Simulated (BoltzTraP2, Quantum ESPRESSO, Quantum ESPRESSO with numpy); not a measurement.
## LaN: polar coupling, polarons and model mobilities

Aim: how strongly do carriers in LaN couple to the lattice, and what mobility can be expected? The cell was relaxed beforehand at this level; its volume lies 9.6 % under that of the starting entry.

Calculated with Quantum ESPRESSO 7.5; DFT LDA, scalar-relativistic, plane waves, GBRV ultrasoft pseudopotentials.

### 1. The starting structure

The structure is tetragonal, space group P4/nmm (No. 129). Conventional cell: a = 4.359 Å, b = 4.359 Å, c = 3.550 Å, α = 90.00°, β = 90.00°, γ = 90.00°. La has 4 N at 2.40 Å nearest. Nearest to N lie 4 La at 2.40 Å. Farther neighbours and most contacts between anions are not listed.

As a file:

```cif
data_structure
_symmetry_space_group_name_H-M 'P 1'
_symmetry_Int_Tables_number 1
_cell_length_a 4.3593
_cell_length_b 4.3593
_cell_length_c 3.5500
_cell_angle_alpha 90.000
_cell_angle_beta 90.000
_cell_angle_gamma 90.000
_cell_volume 67.46
loop_
_atom_site_label
_atom_site_type_symbol
_atom_site_fract_x
_atom_site_fract_y
_atom_site_fract_z
_atom_site_occupancy
La1 La 0.50000 0.00000 0.28467 1
La2 La 0.00000 0.50000 0.71533 1
N3 N 0.50000 0.50000 0.00000 1
N4 N 0.00000 0.00000 0.00000 1
```

### 2. Ground state

The self-consistent density of the unstrained cell, on which its band runs build.

The input, scf.in:

```
&control
   calculation = 'scf'
   prefix = 'x'
   outdir = './tmp'
   pseudo_dir = './pseudo'
   tprnfor = .true.
   tstress = .true.
/
&system
   ibrav = 0
   nat = 4
   ntyp = 2
   ecutwfc = 45.0
   ecutrho = 270.0
   occupations = 'fixed'
   nbnd = 18
/
&electrons
   conv_thr = 1.0d-12
   mixing_beta = 0.7
   electron_maxstep = 100
/
ATOMIC_SPECIES
 La    138.9055  La.upf
 N      14.0070  N.upf
CELL_PARAMETERS angstrom
     4.359285046    0.000000000    0.000000000
     0.000000000    4.359285046    0.000000000
     0.000000000    0.000000000    3.550002041
ATOMIC_POSITIONS crystal
 La     0.500000000   0.000000000   0.284665445
 La     0.000000000   0.500000000   0.715334555
 N      0.500000000   0.500000000   0.000000000
 N      0.000000000   0.000000000   0.000000000
K_POINTS automatic
 6 6 6 0 0 0
```

Started as:

```sh
$ OMP_NUM_THREADS=1 mpirun -n 4 pw.x -nk 4 -in scf.in > scf.out
```

Log:

```text
Program PWSCF v.7.5

     This program is part of the open-source Quantum ESPRESSO suite
     for quantum simulation of materials; please cite
         "P. Giannozzi et al., J. Phys.:Condens. Matter 21 395502 (2009);
         "P. Giannozzi et al., J. Phys.:Condens. Matter 29 465901 (2017);
         "P. Giannozzi et al., J. Chem. Phys. 152 154105 (2020);
     in publications or presentations arising from this work. More details at

     Message from routine setup:
[...]
Computing stress (Cartesian axis) and pressure

     negative rho (up, down):  1.027E-01 0.000E+00
          total   stress  (Ry/bohr**3)                   (kbar)     P=        0.45
   0.00000284   0.00000000   0.00000000            0.42        0.00        0.00
   0.00000000   0.00000284   0.00000000            0.00        0.42        0.00
   0.00000000   0.00000000   0.00000354            0.00        0.00        0.52

     Writing all to output data dir ./tmp/x.save/ :
     XML data file, charge density, pseudopotentials, collected wavefunctions

   JOB DONE.
[key lines of the parts left out:]
!    total energy              =    -245.11500411 Ry
convergence has been achieved in  18 iterations
```

The job ended after 21 s (4 MPI ranks of Arm Neoverse V2, shared host; peak memory 0.15 GiB; 83 s of CPU time).

A gap read on the k-mesh alone can miss the band edges.

Numbers from this step:

- free energy: -3334.9595 eV
- energy per atom: -833.7399 eV
- volume per atom: 16.87 Å³
- pressure: 0.04533 GPa
- gap on the ground-state mesh: 1.176 eV

At this level the gap is 1.18 eV on the k-mesh of the self-consistent run, which can miss the band edges.

### 3. Curvature at the band edges

The curvature is taken from levels at small steps around each extremum, in 13 directions and at two step lengths.

The input, bands.in:

```
&control
  verbosity = 'high'
   calculation = 'bands'
   prefix = 'x'
   outdir = './tmp'
   pseudo_dir = './pseudo'
/
&system
  nbnd = 26
   ibrav = 0
   nat = 4
   ntyp = 2
   ecutwfc = 45.0
   ecutrho = 270.0
   occupations = 'fixed'
/
&electrons
  diago_full_acc = .true.
  diago_thr_init = 1.0d-9
   conv_thr = 1.0d-12
   mixing_beta = 0.7
   electron_maxstep = 100
/
ATOMIC_SPECIES
 La    138.9055  La.upf
 N      14.0070  N.upf
CELL_PARAMETERS angstrom
     4.359285046    0.000000000    0.000000000
     0.000000000    4.359285046    0.000000000
     0.000000000    0.000000000    3.550002041
ATOMIC_POSITIONS crystal
 La     0.500000000   0.000000000   0.284665445
 La     0.000000000   0.500000000   0.715334555
 N      0.500000000   0.500000000   0.000000000
 N      0.000000000   0.000000000   0.000000000
K_POINTS crystal
 159
   0.000000000  0.000000000  0.000000000 1
   0.005550414  0.000000000  0.000000000 1
   0.000000000  0.005550414  0.000000000 1
   0.000000000  0.000000000  0.004520003 1
   0.003924735  0.003924735  0.000000000 1
   0.003924735 -0.003924735  0.000000000 1
   0.003924735  0.000000000  0.003196125 1
   0.003924735  0.000000000 -0.003196125 1
      [... 151 more points cut here ...]
```

Started as:

```sh
$ OMP_NUM_THREADS=1 mpirun -n 4 pw.x -nk 4 -in bands.in > bands.out
```

Log:

```text
[banner, memory and clock lines left out]
Program PWSCF v.7.5

     Atomic positions and unit cell read from directory:
     ./tmp/x.save/

     Message from routine setup:
     using ibrav=0 with symmetry is DISCOURAGED, use correct ibrav instead

     G-vector sticks info

     bravais-lattice index     =            0
     lattice parameter (alat)  =       8.2379  a.u.
     unit-cell volume          =     455.2561 (a.u.)^3
     number of atoms/cell      =            4
     number of atomic types    =            2
     number of electrons       =        32.00
[...]
k = 0.0056 0.0000 0.0000 (  2303 PWs)   bands (ev):

[...]
17.1076  17.1109

          k = 0.0000 0.0056 0.0000 (  2303 PWs)   bands (ev):

[...]
17.1076  17.1109

          k = 0.0000 0.0000 0.0056 (  2303 PWs)   bands (ev):

[...]
17.1078  17.1078

     [... levels at further points cut ...]
          k = 0.2253 0.1612-0.0320 (  2323 PWs)   bands (ev):

[...]
2.0365   2.9003  10.6701  11.5169  11.6906  11.8315  11.9160  13.2764
    15.2705  15.6356  15.8836  16.2949  16.4918  16.8889  17.1463  17.1551
    17.2714  17.5400

     XML data file, pseudopotentials, collected wavefunctions
```

Run time: 44 s. Hardware: 4 MPI ranks; peak memory 0.12 GiB.

Numbers from this step:

* gap: 1.165 eV
* least direct gap at the extrema: 1.434 eV

Principal masses from central differences at 0.008 and 0.03 1/Å; none where several bands meet, where no mass tensor could be fitted or where the gap at the point is too small for a parabola; 0.04 and 0.08 1/Å away from Γ, where the plane-wave count jumps with k. Band extrema:

| band | point | k1 | k2 | k3 | valleys in the zone | degeneracy | E - E_VBM (eV) | direct gap there (eV) | m1 (m_e) | m2 (m_e) | m3 (m_e) | DOS mass of one valley (m_e) | conductivity mass (m_e) | non-parabolicity (1/eV) |
| --- | --- | --- | --- | --- | --- | --- | --- | --- | --- | --- | --- | --- | --- | --- |
| conduction | Γ | 0 | 0 | 0 | 1 | 1 | 1.165 | 1.434 | 0.394 | 0.394 | 1.65 | 0.635 | 0.528 | - |
| conduction | Γ-M 0.69 | 0.3453 | 0.3453 | 0 | 4 | 1 | 1.716 | 2.053 | 0.489 | 0.527 | 1.22 | 0.679 | 0.63 | - |
| valence | Γ-M 0.39 | 0.1932 | 0.1932 | 0 | 4 | 1 | 0 | 1.927 | 0.466 | 0.984 | 1.09 | 0.794 | 0.736 | - |

The refined gap is 1.165 eV, 11 meV under the value on the ground-state mesh, which misses an extremum. Spin–orbit coupling is left out, and with these heavy atoms it can move the edges and change the masses.

### 4. Deformation potentials

Levels of different cells share no zero. Differences between bands need none; single edges are taken against the potential at the nuclei.

This step: DFT LDA, scalar-relativistic, plane waves, GBRV ultrasoft pseudopotentials (Quantum ESPRESSO with numpy post-processing).

This step gave:

| Property | Result |
| --- | --- |
| modulus for uniform scaling (Voigt) | 86.2 GPa |
| conduction volume potential | 4.769 eV, from the electrostatic potential at the nuclei |
| valence volume potential | 1.723 eV, from the electrostatic potential at the nuclei |
| bulk modulus | 67.2 GPa |
| volume deformation potential of the gap | 3.046 eV, dE_gap/dlnV |
| pressure coefficient of the gap | -82.6 meV/GPa |

Central differences at +-0.01; hydro per unit volume strain; mean over a degenerate set; potential at the nuclei: smooth potential under a Gaussian of 0.2 Å, mean over atoms; neither reference gives absolute potentials. Deformation, by row:

| strain | band | point | kx (Å⁻¹) | ky (Å⁻¹) | kz (Å⁻¹) | dE/d(strain), from the electrostatic potential at the nuclei (eV) | the same from the deepest semicore band (eV) | lowest branch less the mean (eV) | highest branch less the mean (eV) |
| --- | --- | --- | --- | --- | --- | --- | --- | --- | --- |
| hydro | conduction | Γ | 0 | 0 | 0 | 4.769 | - | - | - |
| hydro | conduction | Γ-M 0.69 | -0.498 | -0.498 | 0 | 1.365 | - | - | - |
| hydro | valence | Γ-M 0.39 | -0.278 | -0.278 | 0 | 1.723 | - | - | - |
| zz | conduction | Γ | 0 | 0 | 0 | 8.657 | - | - | - |
| zz | conduction | Γ-M 0.69 | -0.498 | -0.498 | 0 | 2.46 | - | - | - |
| zz | valence | Γ-M 0.39 | -0.278 | -0.278 | 0 | 0.058 | - | - | - |

One per cent more volume, by uniform scaling, moves the gap of 1.17 eV by +30 meV.

### 5. Zone-centre phonons and dielectric response

The response to fields and displacements at Γ gives ε∞, the Born charges and the optical modes.

This step: DFT LDA, scalar-relativistic, plane waves, GBRV ultrasoft pseudopotentials (Quantum ESPRESSO 7.5).

The input, ph.in:

```
phonons
&inputph
   prefix = 'x'
   outdir = './tmp'
   fildyn = 'g.dyn'
   tr2_ph = 1.0d-16
   epsil = .true.
/
0.000000000 0.000000000 0.000000000
```

scf.in is that of step 2.

Started as:

```sh
$ OMP_NUM_THREADS=1 mpirun -n 4 ph.x -nk 4 -in ph.in > ph.out
```

Log:

```text
[banner, memory and clock lines left out]
Program PHONON v.7.5

     ./tmp/x.save/

     IMPORTANT: XC functional enforced from input :
     Exchange-correlation= PZ
                           (   1   1   0   0   0   0   0)
     Any further DFT definition will be discarded
     Please, verify this is what you really want

     G-vector sticks info

     Check: negative core charge=   -0.000002

     negative rho (up, down):  1.027E-01 0.000E+00
     Reading collected, re-writing distributed wavefunctions in ./tmp/

     Number and degeneracy of irreps per q-point
[...]
**************************************************************************

     Mode symmetry, D_4h(4/mmm) point group:

     freq (   1-   2) =         -5.7  [cm-1]   --> E_u  X_5' M_5'  I
     freq (   3-   3) =         -5.5  [cm-1]   --> A_2u X_4' M_4'  I
     freq (   4-   5) =        158.5  [cm-1]   --> E_g  X_5  M_5   R
     freq (   6-   6) =        162.0  [cm-1]   --> A_1g X_1  M_1   R
     freq (   7-   7) =        241.7  [cm-1]   --> B_1g X_2  M_2   R
     freq (   8-   9) =        279.8  [cm-1]   --> E_u  X_5' M_5'  I
     freq (  10-  10) =        346.5  [cm-1]   --> A_2u X_4' M_4'  I
     freq (  11-  12) =        433.2  [cm-1]   --> E_g  X_5  M_5   R
```

Elapsed: 7.3 min, on 4 MPI ranks; peak memory 0.19 GiB; 29 min of CPU time.

ε∞:

```
11.05  0.00  0.00
 0.00 11.05  0.00
 0.00  0.00  8.20
```

Born charge (rows field, columns displacement), before the sum rule (e), principal values of the symmetric part by kind of site:

| atom | atoms with these values | low | middle | high | mean |
| --- | --- | --- | --- | --- | --- |
| La1 | 2 | 2.86 | 4.77 | 4.77 | 4.13 |
| N3 | 2 | -4.79 | -4.79 | -2.86 | -4.15 |

In full for La1:

```
4.77 0.00 0.00
0.00 4.77 0.00
0.00 0.00 2.86
```

Normalised displacements of the dynamical-matrix file; no sum rule. Modes at Γ, with each element's share of the kinetic energy (negative means imaginary):

| mode | frequency (cm⁻¹) | symmetry | La % | N % |
| --- | --- | --- | --- | --- |
| 1 | -5.7 | E_u X_5' M_5' I | 91 | 9 |
| 2 | -5.7 | E_u X_5' M_5' I | 91 | 9 |
| 3 | -5.5 | A_2u X_4' M_4' I | 91 | 9 |
| 4 | 158.5 | E_g X_5 M_5 R | 100 | 0 |
| 5 | 158.5 | E_g X_5 M_5 R | 100 | 0 |
| 6 | 162.0 | A_1g X_1 M_1 R | 100 | 0 |
| 7 | 241.7 | B_1g X_2 M_2 R | 0 | 100 |
| 8 | 279.8 | E_u X_5' M_5' I | 9 | 91 |
| 9 | 279.8 | E_u X_5' M_5' I | 9 | 91 |
| 10 | 346.5 | A_2u X_4' M_4' I | 9 | 91 |
| 11 | 433.2 | E_g X_5 M_5 R | 0 | 100 |
| 12 | 433.2 | E_g X_5 M_5 R | 0 | 100 |

Displacements in mode 5 (158.5 cm⁻¹), the largest set to 1:
```
La1  1.00  0.02  0.00
La2 -1.00 -0.02  0.00
N3   0.01  0.00  0.00
N4  -0.01  0.00  0.00
```

Displacements in mode 8 (279.8 cm⁻¹), the largest set to 1:
```
La1 -0.05  0.10  0.00
La2 -0.05  0.10  0.00
N3   0.45 -1.00  0.00
N4   0.45 -1.00  0.00
```

The principal values of the ε∞ are 8.20, 11.05 and 11.05. Mean Born charge (rows field, columns displacement), before the sum rule: La1 4.13, N3 -4.15 e.

### 6. dynmat.x

The dynamical matrix is diagonalised with the sum rule, and the modes' dipoles give the ionic part of the static constant.

The input, dynmat.in:

```
&input
   fildyn = 'g.dyn'
   asr = 'simple'
   fileig = 'dynmat.eig'
   lperm = .true.
/
```

Started as:

```sh
$ dynmat.x -in dynmat.in > dynmat.out
```

Log:

```text
[banner, memory and clock lines left out]
Program DYNMAT v.7.5

     Reading Dynamical Matrix from file g.dyn
     ...Force constants read
     ...epsilon and Z* read
     A direction for q was not specified:TO-LO splitting will be absent

     Polarizability (A^3 units)
     multiply by 0.247971 for Clausius-Mossotti correction
        53.945867    0.000000    0.000000
         0.000000   53.945867    0.000000
         0.000000    0.000000   38.638042

     IR activities are in (D/A)^2/amu units

# mode   [cm-1]    [THz]      IR
    1     -0.00   -0.0000    0.0000
[...]
freq (    8) =       8.395609 [THz] =     280.047373 [cm-1]
[...]
freq (    9) =       8.395609 [THz] =     280.047373 [cm-1]
[...]
freq (   10) =      10.391363 [THz] =     346.618558 [cm-1]
[...]
freq (   11) =      12.992272 [THz] =     433.375539 [cm-1]
[...]
freq (   12) =      12.992272 [THz] =     433.375539 [cm-1]
[...]
(  0.706298   0.000000    -0.033798   0.000000     0.000000   0.000000   )
 ( -0.706298   0.000000     0.033798   0.000000    -0.000000   0.000000   )
 **************************************************************************
```

Run time: 0.48 s. Hardware: 1 thread; peak memory 0.19 GiB.

Unit eigenvectors of the mass-weighted matrix after the sum rule; no LO-TO term. The modes at Γ (shares of kinetic energy by element, %):

| mode | frequency (cm⁻¹) | symmetry | La % | N % |
| --- | --- | --- | --- | --- |
| 1 | 0.0 | E_u X_5' M_5' I | 91 | 9 |
| 2 | 0.0 | E_u X_5' M_5' I | 91 | 9 |
| 3 | 0.0 | A_2u X_4' M_4' I | 91 | 9 |
| 4 | 158.6 | E_g X_5 M_5 R | 100 | 0 |
| 5 | 158.6 | E_g X_5 M_5 R | 100 | 0 |
| 6 | 162.0 | A_1g X_1 M_1 R | 100 | 0 |
| 7 | 241.9 | B_1g X_2 M_2 R | 0 | 100 |
| 8 | 280.0 | E_u X_5' M_5' I | 9 | 91 |
| 9 | 280.0 | E_u X_5' M_5' I | 9 | 91 |
| 10 | 346.6 | A_2u X_4' M_4' I | 9 | 91 |
| 11 | 433.4 | E_g X_5 M_5 R | 0 | 100 |
| 12 | 433.4 | E_g X_5 M_5 R | 0 | 100 |

Each mode apart, no LO-TO term. Lines of the infrared spectrum (strongest = 100):

| position (cm⁻¹) | lines merged | label | IR intensity, relative |
| --- | --- | --- | --- |
| 159 | 2 | E_g X_5 M_5 R | 0.0 |
| 162 | 1 | A_1g X_1 M_1 R | 0.0 |
| 242 | 1 | B_1g X_2 M_2 R | 0.0 |
| 280 | 2 | E_u X_5' M_5' I | 100 |
| 347 | 1 | A_2u X_4' M_4' I | 18 |
| 433 | 2 | E_g X_5 M_5 R | 0.0 |

ε₀ (ions relaxed, fixed cell):

```
44.42  0.00  0.00
 0.00 44.42  0.00
 0.00  0.00 16.02
```

The highest mode in this list at Γ, 433.4 cm⁻¹, is mostly motion of N (100 % of the kinetic energy). The infrared spectrum is led by the line at 280 cm⁻¹ (E_u X_5' M_5' I), followed by 347 (A_2u X_4' M_4' I).

(Continued in part 2 of 2.)

[Launcher and loader lines and one remark on files are left out of these logs.]

[Logs are printed without paths, hosts, clocks, repeated set-up lines and the standing remarks that a program may print on its own settings, such as how far it seeks lower states.]

[Hosts, paths, dates, database ids (printed as entryN), source tags and the programs' standing remarks are cut or masked in the printed files.]
